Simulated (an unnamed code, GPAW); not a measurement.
# SnBr2 (model structure) sheet: optical absorption

Wanted: the polarisability per area and the absorbance of a SnBr2 (model structure) sheet. The structure is a model built here, which may or may not match a known phase. The cell is first relaxed with the unnamed code.

Method: DFT, LDA, plane-wave PAW (GPAW data sets), scalar-relativistic, RPA, optical limit, in GPAW 26.7.0.

This is a report of a sequence of runs, with most program output left out.

**1. The structure**

The cell holds 3 atoms: 1 Sn and 2 Br. Its edges and angles: a = 3.458 Å, b = 3.458 Å, c = 29.985 Å, α = 90.0°, β = 90.0°, γ = 120.0°. All Ti replaced by Sn in a single layer of TiBr2. Vacuum lies along c. The height across the vacuum is the one that the program set for its solve, not the one typed.

**2. Relaxation**

Spectra hang on bond lengths, so the cell is first brought to its minimum.

This step: DFT, LDA, plane-wave PAW, default files, scalar-relativistic, relaxation (unnamed code).

File input.yaml:

```yaml
crystal:
  lattice:
    - [3.4575297512, 2.9e-09, 0.0]
    - [-1.7287648781, 2.9943085975, 0.0]
    - [0.0, 0.0, 19.246]
  atoms:
    - { symbol: Sn, position: [0.3333333333, 0.6666666667, 0.5] }
    - { symbol: Br, position: [0.0, 0.0, 0.58034465] }
    - { symbol: Br, position: [0.6666666667, 0.3333333333, 0.41965535] }
  periodic: [true, true, false]
kpoints:
  mp_grid: { grid: [7, 7, 1] }
scf:
  occupations: { method: fermi_dirac, width: 0.05 }
hamiltonian:
  xc: lda
output:
  forces: true
  stress: true
relax:
  f_tol: 0.02
  max_steps: 50
  cell: {}
```

The run is started by

```console
$ dft run input.yaml --threads 1 --pin off --max-ram 4096MiB --backend cpu --events-out ev --progress --plain --runs-dir out
```

Elapsed: 34 s, on 1 thread of Arm Neoverse V1, shared host; peak memory 0.52 GiB.

With the open boundary the program solves in a cell lengthened to 30.0 Å along the normal; volumes below are of that cell.

Relaxation path:

| step | energy less that of the first step (eV) | largest force component (eV/Å) | volume (Å³) |
| --- | --- | --- | --- |
| 1 | 0.0000 | 5.4557 | 310.43 |
| 2 | -2.0354 | 2.7930 | 320.29 |
| 3 | -3.1037 | 0.7618 | 348.94 |
| 4 | -3.4053 | 0.1889 | 381.77 |
| 5 | -3.5283 | 0.0496 | 416.14 |
| 6 | -3.5466 | 0.0711 | 436.82 |
| 7 | -3.5474 | 0.0343 | 437.25 |
| 8 | -3.5477 | 0.0016 | 437.35 |
| 9* | -3.5864 | 0.0050 | 437.35 |
| 10 | -3.5968 | 0.0032 | 450.95 |
| 11 | -3.5984 | 0.0049 | 458.26 |
| 12* | -3.5991 | 0.0051 | 458.26 |

Relaxation steps marked * repeat the geometry before them on a plane-wave basis chosen anew for their cell, so energy and pressure can jump there.

Forces are held to the 12 operations that the run works with; a distortion that breaks them can't arise in this run.

| cell as run | before | after | change |
| --- | --- | --- | --- |
| a (Å) | 3.458 | 4.201 | +21.5 % |
| b (Å) | 3.458 | 4.201 | +21.5 % |

The atoms that moved most (Å, along periodic axes as changes of fractional coordinates times the final cell, across vacuum about the mean position):

| atom | dx | dy | dz | length |
| --- | --- | --- | --- | --- |
| Br2 | 0.000 | 0.000 | 0.124 | 0.124 |
| Br3 | 0.000 | 0.000 | -0.124 | 0.124 |

The relaxed structure:

```xyz
3
Lattice="4.2008 0.0000 0.0000 -2.1004 3.6380 0.0000 0.0000 0.0000 29.9853" Properties=species:S:1:pos:R:3
Sn    0.0000    2.4253    9.6230
Br    0.0000    0.0000   11.2937
Br    2.1004    1.2127    7.9523
```

The relaxation ends with a largest force component of 0.0051 eV/Å.

**3. Ground state**

First the ground state: is it a metal or has it a gap?

This step: DFT, LDA, plane-wave PAW (GPAW data sets), scalar-relativistic, ground state (GPAW 26.7.0).

The cell differs from the one that the last finished run ended in (c 29.985 → 19.246 Å).

File gs.py:

```python
from ase import Atoms
from ase.dft.bandgap import bandgap
from gpaw import GPAW, PW, FermiDirac

atoms = Atoms(['Sn', 'Br', 'Br'],
              cell=[[4.200828252686, 0.000000003511, 0.000000000000],
                    [-2.100414129384, 3.638023982006, 0.000000000000],
                    [0.000000000000, 0.000000000000, 19.246000000000]],
              scaled_positions=[[0.333333333333, 0.666666666667, 0.500000000000],
                                [1.000000000000, 1.000000000000, 0.586807389200],
                                [0.666666666667, 0.333333333333, 0.413192610800]],
              pbc=[True, True, False])
atoms.calc = GPAW(mode=PW(450), xc='LDA', kpts={'size': (6, 6, 1), 'gamma': True},
                  occupations=FermiDirac(0.05), maxiter=150, txt='gs.txt')
print('energy (eV)', atoms.get_potential_energy())
print('Fermi level (eV)', atoms.calc.get_fermi_level())
print('valence electrons', atoms.calc.get_number_of_electrons())
print('gap (eV)', bandgap(atoms.calc, output=None)[0])
print('direct gap (eV)', bandgap(atoms.calc, direct=True, output=None)[0])
atoms.calc.write('gs.gpw')
```

The run is started by

```console
$ OMP_NUM_THREADS=1 python gs.py
```

This step gave:

- energy: -10.91 eV
- Fermi energy: -2.619 eV
- gap on the k-mesh: 2.016 eV
- direct gap on the mesh: 2.526 eV
- electrons: 28

There is a gap, 2.02 eV on this mesh (points off the mesh can give less), so no carriers' term is needed.

**4. Bands for the response**

The response needs many more empty bands than the density does.

This step: DFT, LDA, plane-wave PAW (GPAW data sets), scalar-relativistic, bands at fixed density (GPAW 26.7.0).

File nscf.py:

```python
from ase.dft.bandgap import bandgap
from gpaw import GPAW, FermiDirac

calc = GPAW('gs.gpw').fixed_density(kpts={'size': (18, 18, 1), 'gamma': True}, nbands=64, convergence={'bands': 58},
                                    occupations=FermiDirac(0.001), txt='nscf.txt')
print('gap (eV)', bandgap(calc, output=None)[0])
print('direct gap (eV)', bandgap(calc, direct=True, output=None)[0])
print('top band over the Fermi level (eV)', min(calc.get_eigenvalues(kpt=k)[57] for k in range(len(calc.get_ibz_k_points()))) - calc.get_fermi_level())
calc.write('full.gpw', mode='all')
```

The run is started by

```console
$ OMP_NUM_THREADS=1 python nscf.py
```

**5. Dielectric function, RPA**

Local fields let the induced charge screen the field inside the cell, which as a rule lowers ε, most along directions where the density is uneven.

This step: DFT, LDA, plane-wave PAW (GPAW data sets), scalar-relativistic, RPA, optical limit (GPAW 26.7.0).

File df.py:

```python
from gpaw.response.df import DielectricFunction

df = DielectricFunction('full.gpw', frequencies={'type': 'nonlinear', 'domega0': 0.03, 'omega2': 8},
                        ecut=50,
                        eta=0.1,
                        nbands=58,
                        truncation='2D',
                        txt='df.txt')
for direction in ['x', 'z']:
    df.get_polarizability(xc='RPA', direction=direction, filename=f'df_{direction}.csv')
```

The run is started by

```console
$ OMP_NUM_THREADS=1 python df.py
```

Numbers from this step:

- static polarisability along x: 2.361 Å
- strongest absorbance peak: 4.653 eV
- peak absorbance: 17.97 %

The absorbance of the free sheet, E ∥ x has structure finer than the step of the table below, so its rows give means over 0.5 eV, whole bins alone (the curve runs from 0 to 17.5 eV). Peaks (eV: height): 4.65: 18.0, 6.28: 11.2, 9.68: 7.26.

Values under the direct gap are tails of Lorentzian lines. Absorbance of the free sheet, E ∥ x against photon energy; means over each step:

photon energy (eV), absorbance of the free sheet, E ∥ x (%) and a bar:
```
      0.5        0.0 
      1.0        0.0 
      1.5        0.0 
      2.0        0.1 
      2.5        0.3 #
      3.0        1.7 ###
      3.5        4.2 #######
      4.0        9.8 ##################
      4.5       16.7 ##############################
      5.0       11.8 #####################
      5.5        8.1 ###############
      6.0        9.3 #################
      6.5        9.1 ################
      7.0        4.4 ########
      7.5        3.1 #####
      8.0        3.6 ######
      8.5        4.7 ########
      9.0        6.6 ############
      9.5        6.4 ###########
     10.0        5.9 ###########
     10.5        5.1 #########
     11.0        4.8 #########
     11.5        6.1 ###########
     12.0        5.3 ##########
     12.5        4.6 ########
     13.0        3.9 #######
     13.5        3.8 #######
     14.0        4.0 #######
     14.5        3.4 ######
     15.0        3.5 ######
     15.5        3.0 #####
     16.0        3.0 #####
     16.5        2.7 #####
     17.0        2.8 #####
```

The Im polarisability per area has structure finer than the step of the table below, so its rows give means over 0.5 eV, whole bins alone (the curve runs from 0 to 17.5 eV). Peaks (eV: height): E ∥ x 4.56: 7.58; E ∥ z 8.21: 0.405, 11.48: 0.396, 14.59: 0.601, 16.85: 0.889.

Values under the direct gap are tails of Lorentzian lines. The Im polarisability per area by photon energy; means over each step:

| photon energy (eV) | E ∥ x (Å) | E ∥ z (Å) |
| --- | --- | --- |
| 0.5 | 0.0104 | 2.1e-4 |
| 1.0 | 0.0229 | 4.4e-4 |
| 1.5 | 0.0407 | 7.1e-4 |
| 2.0 | 0.0735 | 0.00116 |
| 2.5 | 0.201 | 0.00422 |
| 3.0 | 0.877 | 0.00824 |
| 3.5 | 1.94 | 0.00967 |
| 4.0 | 4.28 | 0.00589 |
| 4.5 | 7.06 | 0.00773 |
| 5.0 | 4.30 | 0.0174 |
| 5.5 | 2.54 | 0.0339 |
| 6.0 | 2.70 | 0.0301 |
| 6.5 | 2.46 | 0.0395 |
| 7.0 | 1.05 | 0.0287 |
| 7.5 | 0.662 | 0.0467 |
| 8.0 | 0.723 | 0.252 |
| 8.5 | 0.903 | 0.236 |
| 9.0 | 1.23 | 0.190 |
| 9.5 | 1.13 | 0.196 |
| 10.0 | 0.986 | 0.137 |
| 10.5 | 0.807 | 0.154 |
| 11.0 | 0.722 | 0.209 |
| 11.5 | 0.884 | 0.328 |
| 12.0 | 0.737 | 0.190 |
| 12.5 | 0.602 | 0.273 |
| 13.0 | 0.491 | 0.402 |
| 13.5 | 0.458 | 0.466 |
| 14.0 | 0.467 | 0.566 |
| 14.5 | 0.379 | 0.570 |
| 15.0 | 0.376 | 0.469 |
| 15.5 | 0.313 | 0.552 |
| 16.0 | 0.308 | 0.673 |
| 16.5 | 0.261 | 0.813 |
| 17.0 | 0.270 | 0.838 |

Re polarisability per area against photon energy:

| photon energy (eV) | E ∥ x (Å) | E ∥ z (Å) |
| --- | --- | --- |
| 0.0 | 2.36 | 0.373 |
| 0.5 | 2.39 | 0.373 |
| 1.0 | 2.47 | 0.375 |
| 1.5 | 2.62 | 0.377 |
| 2.0 | 2.89 | 0.382 |
| 2.5 | 3.41 | 0.390 |
| 3.0 | 3.96 | 0.391 |
| 3.5 | 4.95 | 0.398 |
| 4.0 | 5.11 | 0.402 |
| 4.5 | 2.24 | 0.421 |
| 5.0 | -2.12 | 0.434 |
| 5.5 | -0.930 | 0.442 |
| 6.0 | -0.325 | 0.446 |
| 6.5 | -1.84 | 0.460 |
| 7.0 | -1.53 | 0.497 |
| 7.5 | -0.852 | 0.573 |
| 8.0 | -0.273 | 0.697 |
| 8.5 | 0.186 | 0.373 |
| 9.0 | -0.248 | 0.474 |
| 9.5 | -0.262 | 0.403 |
| 10.0 | -0.611 | 0.451 |
| 10.5 | -0.515 | 0.517 |
| 11.0 | -0.390 | 0.578 |
| 11.5 | -0.392 | 0.480 |
| 12.0 | -0.586 | 0.514 |
| 12.5 | -0.559 | 0.625 |
| 13.0 | -0.499 | 0.617 |
| 13.5 | -0.451 | 0.593 |
| 14.0 | -0.444 | 0.527 |
| 14.5 | -0.405 | 0.423 |
| 15.0 | -0.402 | 0.422 |
| 15.5 | -0.352 | 0.500 |
| 16.0 | -0.342 | 0.519 |
| 16.5 | -0.309 | 0.308 |
| 17.0 | -0.254 | 0.152 |

**6. What came out**

| Property | Result |
| --- | --- |
| static polarisability along x | 2.36 Å |
| strongest absorbance peak | 4.65 eV |
| peak absorbance | 18.0 % |

What this shows: At this level (LDA, RPA) the SnBr2 sheet has a static in-plane polarisability of 2.36 Å and absorbs 0.1 % of green light at normal incidence. In the base run the highest peak of the absorbance is 18.0 % of normally incident light, at 4.65 eV (E ∥ x, up to 17 eV). On the mesh the gap is 2.02 eV and the least direct gap 2.53 eV, so on this mesh the band edges lie at different points. Excitons and phonon-assisted transitions are missing; LDA gaps are as a rule too small, which pulls the onset down and the polarisability up. Spin-orbit coupling is left out although heavy atoms are present. The sum runs over mesh points, so small or evenly spaced maxima can still be ripples of the mesh. The curves end at 17 eV, about where the summed bands run out. GPAW gives the polarisability directly, with the Coulomb interaction cut off across the sheet.

[Machine, clock and banner lines and Python warnings are left out of the logs.]

[Logs are printed without paths, hosts, clocks, repeated set-up lines and the standing remarks that a program may print on its own settings, such as how far it seeks lower states.]

[Hosts, paths, dates, database ids (printed as entryN), source tags and the programs' standing remarks are cut or masked in the printed files.]
